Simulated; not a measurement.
## MnS (Browneite, F-43m): a soft mode frozen in

Which phase does MnS (Browneite, F-43m) fall into along its unstable mode, and how much energy does it gain?

Method: DFT PBEsol, scalar-relativistic, plane waves, PAW; PAW set soft_1.

**1. Starting point**

Symmetry: F-43m, No. 216, cubic system. The conventional cell has a = 4.911 Å, b = 4.911 Å, c = 4.911 Å, α = 90.00°, β = 90.00°, γ = 90.00°. Nearest to Mn lie 4 S at 2.13 Å. S has 4 Mn at 2.13 Å nearest. Farther neighbours and most contacts between anions are not listed.

**2. Phonons on a q mesh**

The cell comes from relaxations at this level that are not shown. Stability and thermal properties need the whole zone. Linear response on a 4×4×4 q mesh gives force constants as far as a supercell of that size would.

File input.yaml:

```yaml
crystal:
  lattice:
    - [0.0, 2.4556801444, 2.4556801444]
    - [2.4556801444, 0.0, 2.4556801444]
    - [2.4556801444, 2.4556801444, 0.0]
  atoms:
    - { symbol: Mn, position: [0.0, 0.0, 0.0] }
    - { symbol: S, position: [0.25, 0.25, 0.25] }
kpoints:
  mp_grid: { grid: [16, 16, 16] }
hamiltonian:
  xc: pbesol
  pseudopotentials: { kind: paw, paw: { folder: soft_1 }, xc_functional: pbe }
scf:
  occupations: { method: methfessel_paxton, width: 0.2 }
output:
  eigenvalues: true
phonons:
  method: dfpt
  qmesh: [4, 4, 4]
  temperatures: { t_max: 1000, t_step: 50 }
  qpath:
    path:
      - [[0.0, 0.0, 0.0], [-0.5, -0.5, 0.0], [-0.375, -0.375, 0.25]]
      - [[-0.375, 0.0, 0.375], [0.0, 0.0, 0.0], [0.0, 0.0, 0.5], [-0.5, -0.25, 0.25], [-0.5, -0.5, 0.0]]
    npoints: 10
```

Run with:

```sh
$ dft run input.yaml --threads 4 --pin off --max-ram 10240MiB --backend cpu --events-out ev --progress --plain --runs-dir out
```

Numbers of over 12 decimals in the logs are rounded to 6 here.

What it wrote:

```text
Engine: dft, aarch64-unknown-linux-gnu
Pseudopotentials: kind: paw
Pseudopotential: Mn, paw, valence charge 15, recommended cutoff 420 eV (normal), soft_1/Mn.paw
Pseudopotential: S, paw, valence charge 6, recommended cutoff 420 eV (normal), soft_1/S.paw
Functional definition: PBEsol
  exchange = pbesol_x
  correlation = pbesol_c
Crystal: 2 atoms, lattice volume = 29.617 Å³
Basis set: ecut = 420 eV, 561 PW (Γ), exchange–correlation on 48×48×48 points (8 copies of the dense FFT grid, shifted against one another)
Bands: 15, of which v1, the nominal top of the filled ones, is band 11 counted from 1 (10 counted from 0)
Symmetry: 24 space group operations
k-points: 145 of 4096 (time reversal used)
Non-local potential: Mn, projectors of the file, l = 0: 3, l = 1: 2, l = 2: 3, l = 3: 1
Non-local potential: S, projectors of the file, l = 0: 2, l = 1: 2, l = 2: 1
PAW form: soft (Blöchl's): semilocal exchange-correlation on the pseudo side does not see the compensation charge
PAW frozen core: Mn, regenerated for the run's functional, and the local potential with it (the file was generated under x = pbe(κ = 0.804, μ = 0.219515), c = pbe(β = 0.066725))
PAW frozen core: S, regenerated for the run's functional, and the local potential with it (the file was generated under x = pbe(κ = 0.804, μ = 0.219515), c = pbe(β = 0.066725))
PAW one-centre angular grid: Mn, 590 points (default); XC on 64 Gauss nodes
PAW one-centre angular grid: S, 110 points (default); XC on 64 Gauss nodes
Initial density: superposition of atomic densities (chi_scale 0.1, normalization cell, long waves kept (reshape's long-wave potential 0.00 eV rms))
Initial wavefunctions: pseudopotential atomic-orbital guess
Functional: x = pbesol(κ = 0.804, μ = 0.123457), c = pbesol(β = 0.046)
SCF iter   1: F=—  HF=-4756.072609 eV  |F-HF|=—  |Δ(HF+E_count)|=         —  Δρ=2.01e-1  dr2=1.28e1  ethr=3.10e-3  ⟨swp⟩=5.9  Hψ=12478  notcnv=0
preconditioner: auto → Kerker (q_TF=auto, 2.576 Å⁻¹)  [metal: Δε(μ)=0.067 eV  Ē_g=8.807 eV  σ=0.200 eV  W_gap=0.27  n_scr=14 (ndim 8)  ℏωp=24.6 eV  f_vac=0.000  D(μ)=1.17/eV (n_scr^D=14)]
SCF iter   2: F=—  HF=-4754.936496 eV  |F-HF|=—  |Δ(HF+E_count)|=    1.14e0  S|Δr|=    0.00e0  Δρ=9.97e-2  dr2=3.60e0  ethr=3.10e-3  ⟨swp⟩=2.2  Hψ=4550  notcnv=0  defer=37
SCF iter   3: F=—  HF=-4754.371801 eV  |F-HF|=—  |Δ(HF+E_count)|=   5.65e-1  S|Δr|=    0.00e0  Δρ=2.18e-2  dr2=1.99e-1  ethr=3.10e-3  ⟨swp⟩=2.3  Hψ=3515  notcnv=0  defer=37
SCF iter   4: F=—  HF=-4754.350580 eV  |F-HF|=—  |Δ(HF+E_count)|=   2.12e-2  S|Δr|=    0.00e0  Δρ=4.75e-3  dr2=6.34e-3  ethr=9.49e-4  ⟨swp⟩=1.1  Hψ=3283  notcnv=0  defer=32
SCF iter   5: F=—  HF=-4754.352305 eV  |F-HF|=—  |Δ(HF+E_count)|=   1.73e-3  S|Δr|=    0.00e0  Δρ=1.34e-3  dr2=4.41e-4  ethr=3.02e-5  ⟨swp⟩=2.5  Hψ=2972  notcnv=0  defer=32
SCF iter   6: F=—  HF=-4754.352414 eV  |F-HF|=—  |Δ(HF+E_count)|=   1.10e-4  S|Δr|=    0.00e0  Δρ=3.38e-4  dr2=3.68e-5  ethr=2.10e-6  ⟨swp⟩=2.4  Hψ=3712  notcnv=0  defer=32
SCF iter   7: F=—  HF=-4754.352424 eV  |F-HF|=—  |Δ(HF+E_count)|=   9.95e-6  S|Δr|=    0.00e0  Δρ=7.12e-5  dr2=1.71e-6  ethr=1.75e-7  ⟨swp⟩=2.8  Hψ=3191  notcnv=0  defer=32
SCF iter   8: F=—  HF=-4754.352423 eV  |F-HF|=—  |Δ(HF+E_count)|=   9.42e-7  S|Δr|=    0.00e0  Δρ=2.30e-5  dr2=1.88e-7  ethr=8.15e-9  ⟨swp⟩=2.6  Hψ=2976  notcnv=0  defer=32
SCF iter   9: F=—  HF=-4754.352423 eV  |F-HF|=—  |Δ(HF+E_count)|=   4.02e-8  S|Δr|=    0.00e0  Δρ=6.37e-6  dr2=1.51e-8  ethr=8.94e-10  ⟨swp⟩=2.2  Hψ=3001  notcnv=0  defer=32
SCF iter  10: F=—  HF=-4754.352423 eV  |F-HF|=—  |Δ(HF+E_count)|=  7.64e-11  S|Δr|=    0.00e0  Δρ=1.33e-6  dr2=5.31e-10  ethr=7.17e-11  ⟨swp⟩=1.5  Hψ=2482  notcnv=0  defer=32
SCF iter  11: F=—  HF=-4754.352423 eV  |F-HF|=—  |Δ(HF+E_count)|=  1.91e-11  S|Δr|=    0.00e0  Δρ=2.33e-7  dr2=1.03e-11  ethr=2.53e-12  ⟨swp⟩=2.3  Hψ=3040  notcnv=0  defer=32
SCF iter  12: F=-4754.352423 eV  HF=-4754.352423 eV  |F-HF|=0.00e0  |Δ(HF+E_count)|=  3.64e-12  S|Δr|=    0.00e0  Δρ=3.62e-8  dr2=1.96e-13  ethr=1.00e-12  ⟨swp⟩=7.3  Hψ=9734  notcnv=0
SCF 1 converged in 12 iterations: F = -4754.352423 eV  dr2 = 1.96e-13
  greatest PAW one-centre occupation: 1.000 electrons in one spin orbital (limit 2), on the Mn atom at site 0 (counted from 0), in its partial waves of l = 0
phonons: the bands overlap, so this run is a metal and interpolates without the dipole-dipole term. If the crystal is really an insulator or semiconductor, its LO-TO splitting is missing
NSCF: frozen V_eff on 145 k-points
NSCF: frozen V_eff on 349 k-points
DFPT response loops at q = (0, 0, 0) (fractional): preconditioner auto → Kerker (q_TF=auto, 2.576 Å⁻¹) (partly filled bands, converged f_vac=0.000); β = 1.00, the filter's whole step (`scf.mixing.beta` (0.50) is not read by the response loops under this deck's `scf.mixing.preconditioner`; to damp them name `kerker` or `kerker_dos`, under which they read `scf.mixing.beta`, and type it under 1.00, their step now; both keys bind the ground state too); Broyden in place of MSR1
NSCF: frozen V_eff on 4352 k-points
DFPT response loops at q = (0, 0, 0.25) (fractional): mixed as the last ones told, above
NSCF: frozen V_eff on 2196 k-points
DFPT response loops at q = (0, 0, -0.5) (fractional): mixed as the last ones told, above
NSCF: frozen V_eff on 2320 k-points
DFPT response loops at q = (0, 0.25, 0.25) (fractional): mixed as the last ones told, above
NSCF: frozen V_eff on 8192 k-points
DFPT response loops at q = (0, 0.25, -0.5) (fractional): mixed as the last ones told, above
NSCF: frozen V_eff on 4352 k-points
DFPT response loops at q = (0, 0.25, -0.25) (fractional): mixed as the last ones told, above
NSCF: frozen V_eff on 1242 k-points
DFPT response loops at q = (0, -0.5, -0.5) (fractional): mixed as the last ones told, above
NSCF: frozen V_eff on 2320 k-points
DFPT response loops at q = (0.25, -0.5, -0.25) (fractional): mixed as the last ones told, above
SCF converged after 12 iterations
Stability not checked: this state was not tested for a lower state beside it, because cold or Methfessel-Paxton smearing, or corrected tetrahedra, fill the levels in a way that the test cannot read (fill_not_monotonic; see scf.lower_state_search)
Free energy (F): -4754.352423 eV
Harris-Foulkes:  -4754.352423 eV  (|F-HF|=0.00e0)
Internal energy: -4754.348117 eV  (E = F + TS)
E sigma→0 (E₀):  -4754.351347 eV
Entropy (-TS):   -0.004306 eV (-2.153 meV/atom)
Fermi energy:    11.857010 eV
--- Per-component energies (eV) ---
  E_band       = -255.684606
  E_kinetic    = 432.055790
  E_local      = -2657.045720  (includes V_loc(G=0)·N_el)
  E_nonlocal   = 496.482791
  E_hartree    = 1029.804393
  E_xc         = -198.462436
  E_vxc        = -224.552912  (∫ρ·V_xc dr)
  E_paw        = -1891.575525  (= ΣΔE_a)
  E_vpaw       = -362.233440  (= ΣTr[D̂ρ^β])
  E_aug_tail   = 0.000096  (compensation charges beyond the density's cutoff)
  E_ewald      = -1965.839106
  E_core_change = 0.231600  (= ΣΔE_core)
  E_smearing   = -0.004306  (= −TS)
  E_closure    = -0.000000  (closes the sum)
  Σ components = -4754.352423   (vs F -4754.352423, Δ=0.00e0)
--- Band table (eV; the first three rows and the last of 145) ---
  k-point 0: bands = [... 7 lower, 7.1115, 11.1113, 11.1113, 15.6945, 15.7330, 15.7330, 15.7330, 19.7449]
  k-point 1: bands = [... 7 lower, 7.1265, 11.0977, 11.0977, 15.2865, 15.6752, 15.6752, 16.0841, 19.7357]
  k-point 2: bands = [... 7 lower, 7.1683, 11.0668, 11.0668, 14.6897, 15.5102, 15.5102, 16.5334, 19.7150]
  k-point 144: bands = [... 7 lower, 7.6638, 9.9686, 10.9011, 11.8083, 12.4054, 13.3025, 19.0236, 21.2085]
--- Phonons (Γ-DFPT): 2 representative perturbations + reference (Σ response iterations 6) ---
  ASR residual: 1.604e-5 → 0.000e0 eV/Å²; symmetrization residual: 1.791e-6 eV/Å²
  ASR residual per site (eV/Å²): 1.60e-5 9.41e-8
  Γ frequencies (cm⁻¹): 0.00 0.00 0.00 450.38 450.38 450.38
--- Phonons (arbitrary-q DFPT): 8 irreducible q on the 4×4×4 mesh ---
  q = [0.0000, 0.0000, 0.0000] (star 1, of the zone-centre solve; hermiticity 2.37e-7, symmetrization 4.17e-13): -0.00 0.00 0.00 450.38 450.38 450.38
  q = [0.0000, 0.0000, 0.2500] (star 8, 2 solved perturbations on 2176 of 4096 k-point pairs; hermiticity 3.01e-7, symmetrization 9.08e-11): 13.28 13.28 132.22 392.14 440.19 440.19
  q = [0.0000, 0.0000, -0.5000] (star 4, 2 solved perturbations on 1098 of 4096 k-point pairs; hermiticity 1.02e-4, symmetrization 2.09e-5): 65.32 65.32 197.93 407.85 438.98 438.98
  q = [0.0000, 0.2500, 0.2500] (star 6, 4 solved perturbations in 3616 linear systems a pass and spin channel, the states on 1160 of 4096 k-point pairs; hermiticity 1.85e-7, symmetrization 2.03e-9): 36.55 36.55 164.51 415.83 416.20 416.20
  q = [0.0000, 0.2500, -0.5000] (star 24, 4 solved perturbations in 12544 linear systems a pass and spin channel, the states on 4096 of 4096 k-point pairs; hermiticity 1.37e-7, symmetrization 3.13e-8): -64.87 33.74 232.33 386.48 419.80 425.37
  q = [0.0000, 0.2500, -0.2500] (star 12, 4 solved perturbations in 6672 linear systems a pass and spin channel, the states on 2176 of 4096 k-point pairs; hermiticity 2.63e-5, symmetrization 3.55e-6): -83.70 45.20 222.20 386.47 427.47 432.16
  q = [0.0000, -0.5000, -0.5000] (star 3, 4 solved perturbations in 1940 linear systems a pass and spin channel, the states on 621 of 4096 k-point pairs; hermiticity 2.47e-7, symmetrization 9.45e-8): 54.39 54.39 232.45 374.99 423.93 423.93
  q = [0.2500, -0.5000, -0.2500] (star 6, 4 solved perturbations in 3498 linear systems a pass and spin channel, the states on 1160 of 4096 k-point pairs; hermiticity 2.36e-5, symmetrization 3.79e-6): -96.51 -81.63 268.07 366.45 421.17 422.97
  sum rule: each row above includes the acoustic sum rule's correction from the zone centre's row sums; it moved no ω² by more than (0.28 cm⁻¹)²
  mesh force constants: q→R imaginary residual 2.81e-18; ASR residual 1.604e-5 → 0.000e0 eV/Å²; symmetrization residual 1.066e-14 eV/Å²
  interpolated dispersion: 62 rows × 6 modes
  density of states and harmonic sums: on the 24×24×24 q-mesh, interpolated from the force constants of a 4×4×4 supercell (no non-analytic term)
  largest difference from the sums on the solved wave vectors: F 1.09e-1 eV, S 1.41e-4 and C_V 3.25e-5 eV/K
  zero-point energy: 0.092201 eV/cell   skipped modes (ω ≤ 0): 467, of them read as no rigid motion or as one in doubt: 464 (1.174e0 modes/cell left out, lowest -97.01 cm⁻¹)   left out of the sums: 1.96e-1 of the cell's modes: C_V's classical limit lies that fraction below 3 k_B per atom; for a crystal, a wire or a layer, F and S can be off by more, and a phonons.interpolated_qmesh denser along its periods is the remedy for the sampling
```

Wall time 6 min (4 threads of Arm Neoverse V1, shared host); peak memory 4.2 GiB; 23 min of CPU time.

This run has no spin polarisation, although Mn can carry a moment.

Numbers from this step:

```
volume per atom                                         : 14.81 Å³
gap on the k-mesh                                       : 0 eV
sum-rule residual before enforcement                    : 1.60e-5 eV/Å²
lowest frequency on the path                            : -96.86 cm⁻¹
point group                                             : -43m
highest frequency on the path or at a solved wavevector : 450.4 cm⁻¹
highest optical mode at the zone centre (no LO-TO term) : 450.4 cm⁻¹
lowest optical zone-centre mode                         : 450.4 cm⁻¹
lowest mode on the q mesh (acoustic modes at Γ apart)   : -96.51 cm⁻¹
```

Frequencies (cm⁻¹) solved at each irreducible wavevector; negative means imaginary. Frequencies by wavevector, by row:

| q in reciprocal lattice units | star | mode 1 | mode 2 | mode 3 | mode 4 | mode 5 | mode 6 |
| --- | --- | --- | --- | --- | --- | --- | --- |
| 0 0 0 | 1 | 0 | 0 | 0 | 450.4 | 450.4 | 450.4 |
| 0 0 0.25 | 8 | 13.3 | 13.3 | 132.2 | 392.1 | 440.2 | 440.2 |
| 0 0 -0.5 | 4 | 65.3 | 65.3 | 197.9 | 407.9 | 439 | 439 |
| 0 0.25 0.25 | 6 | 36.5 | 36.5 | 164.5 | 415.8 | 416.2 | 416.2 |
| 0 0.25 -0.5 | 24 | -64.9 | 33.7 | 232.3 | 386.5 | 419.8 | 425.4 |
| 0 0.25 -0.25 | 12 | -83.7 | 45.2 | 222.2 | 386.5 | 427.5 | 432.2 |
| 0 -0.5 -0.5 | 3 | 54.4 | 54.4 | 232.4 | 375 | 423.9 | 423.9 |
| 0.25 -0.5 -0.25 | 6 | -96.5 | -81.6 | 268.1 | 366.4 | 421.2 | 423 |

Interpolated from a 4×4×4 q mesh. The phonon branches at the labelled points (cm⁻¹):

| point | branch 1 | branch 2 | branch 3 | branch 4 | branch 5 | branch 6 |
| --- | --- | --- | --- | --- | --- | --- |
| Γ | 0 | 0 | 0 | 450 | 450 | 450 |
| halfway | 37 | 37 | 164 | 416 | 416 | 416 |
| X | 54 | 54 | 232 | 375 | 424 | 424 |
| halfway | -45 | 35 | 244 | 373 | 422 | 423 |
| U | -90 | -29 | 255 | 375 | 420 | 423 |
| jump to K | -90 | -29 | 255 | 375 | 420 | 423 |
| halfway | -68 | 38 | 179 | 387 | 427 | 442 |
| Γ | 0 | 0 | 0 | 450 | 450 | 450 |
| halfway | 13 | 13 | 132 | 392 | 440 | 440 |
| L | 65 | 65 | 198 | 408 | 439 | 439 |
| halfway | -71 | 26 | 237 | 390 | 424 | 428 |
| W | -96 | -82 | 268 | 366 | 421 | 423 |
| halfway | -56 | -55 | 253 | 370 | 422 | 422 |
| X | 54 | 54 | 232 | 375 | 424 | 424 |

The phonon branches as a text plot (rows in cm⁻¹):

```
    439 |****                **************************
    416 |    ******************** **      *     ***   ***********
    393 |        ***        ******         *****   *****
    371 |           ********                            *********
    348 |
    325 |
    302 |
    279 |                                                 *
    257 |               ****                           *** ****
    234 |           ****    ***                      **        **
    211 |        ***           *                  ***
    188 |       *               *              ***
    165 |      *                              *
    143 |    **                  *          **
    120 |   *                     **       *
     97 |                                 *
     74 |  *                        *           ***
     51 |       *******      ***         *    **  ****         **
     29 | *    *       *    *   **   *  *    *        *        *
      6 |*              *             **    *
    -17 | ** **          * *      ****  ****        *
    -40 |   *          *  *       ***                  *      *
    -63 |               *       **                   ** *   **
    -85 |                *******                       ******
         Γ           X  U|K            Γ         L        W     X
```

Symmetry leaves 8 wavevectors to solve. The lowest mode among them, the acoustic zeros apart, lies at q = (0.25, -0.5, -0.25) and is imaginary, 96.5i cm⁻¹, so the energy falls along it.

**3. The mode frozen in, largest atomic shift 0 Å**

The mode followed lies at q = (0, 0.25, -0.25) with frequency 83.7i cm⁻¹, one of the unstable modes though not the softest. At small amplitude the distorted cell has space group no. 25 by a symmetry search on the positions. The undistorted cell that holds it gives the zero of energy on the same k mesh.

System of this step: MnS. Symmetry: F-43m, No. 216, cubic system. Conventional cell: a = 4.911 Å, b = 4.911 Å, c = 4.911 Å, α = 90.00°, β = 90.00°, γ = 90.00°. Nearest to Mn lie 4 S at 2.13 Å. Nearest to S lie 4 Mn at 2.13 Å. Farther neighbours and most contacts between anions are not listed.

input.yaml, the sections that differ from step 2:

```yaml
crystal:
  lattice:
    - [0.0, 2.4556801444, 2.4556801444]
    - [-4.9113602888, 0.0, 0.0]
    - [0.0, -4.9113602888, 4.9113602888]
  atoms:
    - { symbol: Mn, position: [0.0, 0.0, 0.0] }
    - { symbol: Mn, position: [0.0, 0.0, 0.5] }
    - { symbol: Mn, position: [0.5, 0.5, 0.25] }
    - { symbol: Mn, position: [0.5, 0.5, 0.75] }
    - { symbol: S, position: [0.5, 0.75, 0.0] }
    - { symbol: S, position: [0.5, 0.75, 0.5] }
    - { symbol: S, position: [0.0, 0.25, 0.25] }
    - { symbol: S, position: [0.0, 0.25, 0.75] }
kpoints:
  mp_grid: { grid: [10, 8, 6] }
output:
  forces: true
  stress: true
  eigenvalues: true
# hamiltonian, scf: as in step 2
# phonons: removed
```

What it wrote:

```text
[...]
Crystal: 8 atoms, lattice volume = 118.469 Å³
Basis set: ecut = 420 eV, 2297 PW (Γ), exchange–correlation on 48×72×96 points (8 copies of the dense FFT grid, shifted against one another)
Bands: 51, of which v1, the nominal top of the filled ones, is band 42 counted from 1 (41 counted from 0)
Symmetry: 16 space group operations
[...]
k-point 0: bands = [... 38 lower, 11.1822, 11.7155, 11.8169, 12.0146, 12.0146, 12.1373, 12.1382, 12.9356, ... 5 higher]
  k-point 1: bands = [... 38 lower, 11.3464, 11.5211, 11.6958, 11.9691, 12.2993, 12.3872, 12.4426, 12.6804, ... 5 higher]
  k-point 2: bands = [... 38 lower, 11.2564, 11.4288, 11.5070, 11.7943, 12.6081, 12.6369, 12.6672, 13.2735, ... 5 higher]
  k-point 119: bands = [... 38 lower, 11.1637, 11.1637, 11.6467, 11.6467, 11.6467, 11.6467, 13.0739, 13.0739, ... 5 higher]
[key lines of the parts left out:]
SCF converged after 10 iterations
Free energy (F): -19017.412460 eV
Fermi energy:    11.857055 eV
P = ⅓ Tr σ = -0.0120 GPa (-0.120 kbar)
```

It took 21 s on 4 threads; peak memory 0.74 GiB.

This step gave:

- pressure: -0.01199 GPa
- energy from the undistorted cell: 0 meV/atom

The run ends at a pressure of -0.01 GPa, with forces up to 0.0011 eV/Å.

**4. The mode frozen in, largest atomic shift 0.14 Å**

The atoms are moved along the unstable eigenvector, the largest shift by 0.14 Å, with the cell fixed.

input.yaml, the sections that differ from step 3:

```yaml
crystal:
  lattice:
    - [0.0, 2.4556801444, 2.4556801444]
    - [-4.9113602888, 0.0, 0.0]
    - [0.0, -4.9113602888, 4.9113602888]
  atoms:
    - { symbol: Mn, position: [0.0, 0.0, -0.0162425074] }
    - { symbol: Mn, position: [0.0, 0.0, 0.5162425074] }
    - { symbol: Mn, position: [0.5, 0.4759813, 0.25] }
    - { symbol: Mn, position: [0.5, 0.5240187, 0.75] }
    - { symbol: S, position: [0.5, 0.75, 0.0139432034] }
    - { symbol: S, position: [0.5, 0.75, 0.4860567966] }
    - { symbol: S, position: [0.0, 0.221494659, 0.25] }
    - { symbol: S, position: [0.0, 0.278505341, 0.75] }
output:
  forces: true
  stress: true
  eigenvalues: true
  write_density: true
  write_potential: true
  elf: true
  volumetric_format: npy
# kpoints, hamiltonian, scf: as in step 3
```

What it wrote:

```text
[...]
Crystal: 8 atoms, lattice volume = 118.469 Å³
Basis set: ecut = 420 eV, 2297 PW (Γ), exchange–correlation on 48×72×96 points (8 copies of the dense FFT grid, shifted against one another)
Bands: 51, of which v1, the nominal top of the filled ones, is band 42 counted from 1 (41 counted from 0)
Symmetry: 4 space group operations
[...]
k-points: 120 of 480 (time reversal used)
[...]
k-point 0: bands = [... 38 lower, 11.2156, 11.5980, 11.8184, 11.8492, 12.0728, 12.1017, 12.3423, 12.9417, ... 5 higher]
  k-point 1: bands = [... 38 lower, 11.3487, 11.4058, 11.6938, 11.9617, 12.2705, 12.3215, 12.5543, 12.7141, ... 5 higher]
  k-point 2: bands = [... 38 lower, 11.2652, 11.3000, 11.5147, 11.8895, 12.5809, 12.5848, 12.6848, 13.2314, ... 5 higher]
  k-point 119: bands = [... 38 lower, 11.2035, 11.3271, 11.5055, 11.5160, 11.6976, 11.7915, 12.7052, 12.9619, ... 5 higher]
[key lines of the parts left out:]
SCF converged after 12 iterations
Free energy (F): -19017.449512 eV
Fermi energy:    11.846402 eV
P = ⅓ Tr σ = -1.2345 GPa (-12.345 kbar)
```

Run time: 31 s. Hardware: 4 threads; peak memory 0.76 GiB; 2.1 min of CPU time.

This step gave:

```yaml
pressure: -1.234 GPa
energy_from_the_undistorted_cell: -4.893 meV/atom
```

The energy, extrapolated to zero smearing, is -4.89 meV/atom against the undistorted cell.

The run ends at a pressure of -1.23 GPa, with forces up to 0.22 eV/Å.

[end of part 1 of 2]

[Logs are printed without paths, hosts, clocks, repeated set-up lines and the standing remarks that a program may print on its own settings, such as how far it seeks lower states.]

[Hosts, paths, dates, database ids (printed as entryN), source tags and the programs' standing remarks are cut or masked in the printed files.]
